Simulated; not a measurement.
## Ag3SI, mode at Γ of 73.1i cm⁻¹, pattern of space group no. 99: energy from the parent against largest atomic shift, fitted and tested on a withheld row

System: Ag3SI, mode at Γ of 73.1i cm⁻¹, pattern of space group no. 99, 3 Ag, 1 S and 1 I in the cell. Cell as run: a = 4.869, b = 4.869, c = 4.869 Å, angles 90.0, 90.0, 90.0°, 5 atoms. From the study “Ag3SI (Pm-3m): a soft mode frozen in”.

Method: DFT PBEsol, scalar-relativistic, plane waves, PAW; PAW set soft_1. Settings shared by all rows: cutoff 420 eV. Each path keeps the symmetry of its pattern, so a lower phase may lie along a pattern not tried. Spin-orbit coupling is left out, which can matter for the heavy elements here.

The table, with one value held back:

```tsv
largest atomic shift (Å)	energy from the parent (meV/atom)
0	0.00
0.04	-0.61
0.08	-2.37
0.14	-6.87
0.22	-15.07
0.32	?
0.45	-33.04
0.6	-23.42
```

Q: Fit the rows given and predict the energy from the parent at largest atomic shift = 0.32 Å.

**Law.** Measured from the parent, where it is zero, the energy is expanded in even powers of the amplitude, as for a mode whose two signs are alike. In symbols, E = c2 u² + c4 u⁴ + c6 u⁶, with energy from the parent in meV/atom.

**Fit.** Least squares on 6 rows gives c2 = -370.295, c4 = 1248.14 and c6 = -1111.81.

```tsv
largest atomic shift (Å)	computed	fit	computed − fit
0.04	-0.61	-0.589	-0.021
0.08	-2.37	-2.319	-0.051
0.14	-6.87	-6.787	-0.083
0.22	-15.07	-15.124	0.054
0.45	-33.04	-33.035	-0.005
0.6	-23.42	-23.420	0.000
```

The quadratic term is negative, so the parent is unstable along this mode; the fit's minimum lies at u = 0.452 Å, 33 meV/atom down.

**Prediction.** At largest atomic shift = 0.32 Å the law predicts -26.024 meV/atom. The computed value is -25.62 meV/atom, 0.404 above the prediction (1.6 % of it). The row lies between fitted rows, so this is an interpolation. The miss is 8.7 times the rms residual of the fit, 0.046.

Measured cost of this study's runs, whether or not they are used above (PBEsol, Ag3SI, 5 atoms, cutoff 420 eV), all on 4 threads of Arm Neoverse V2, shared host:

| run | k-mesh | q-mesh | runs | wall time |
| --- | --- | --- | --- | --- |
| SCF | 4×4×4 | – | 1 | 1.1 s |
| cell relaxation | 6×6×6 | – | 2 | 3.8 to 6.4 s each |
| DFPT phonons and Raman tensors | 6×6×6 | – | 1 | 4.5 min |
| cell relaxation | 8×8×8 | – | 1 | 6.1 s |
| DFPT phonons and Raman tensors | 8×8×8 | – | 1 | 6 min |
| DFPT phonons | 8×8×8 | 2×2×2 | 3 | 6.4 to 8.6 min each |
| SCF | 8×8×8 | – | 10 | 2.9 to 10 s each |

[Logs are printed without paths, hosts, clocks, repeated set-up lines and the standing remarks that a program may print on its own settings, such as how far it seeks lower states.]

[Hosts, paths, dates, database ids (printed as entryN), source tags and the programs' standing remarks are cut or masked in the printed files.]
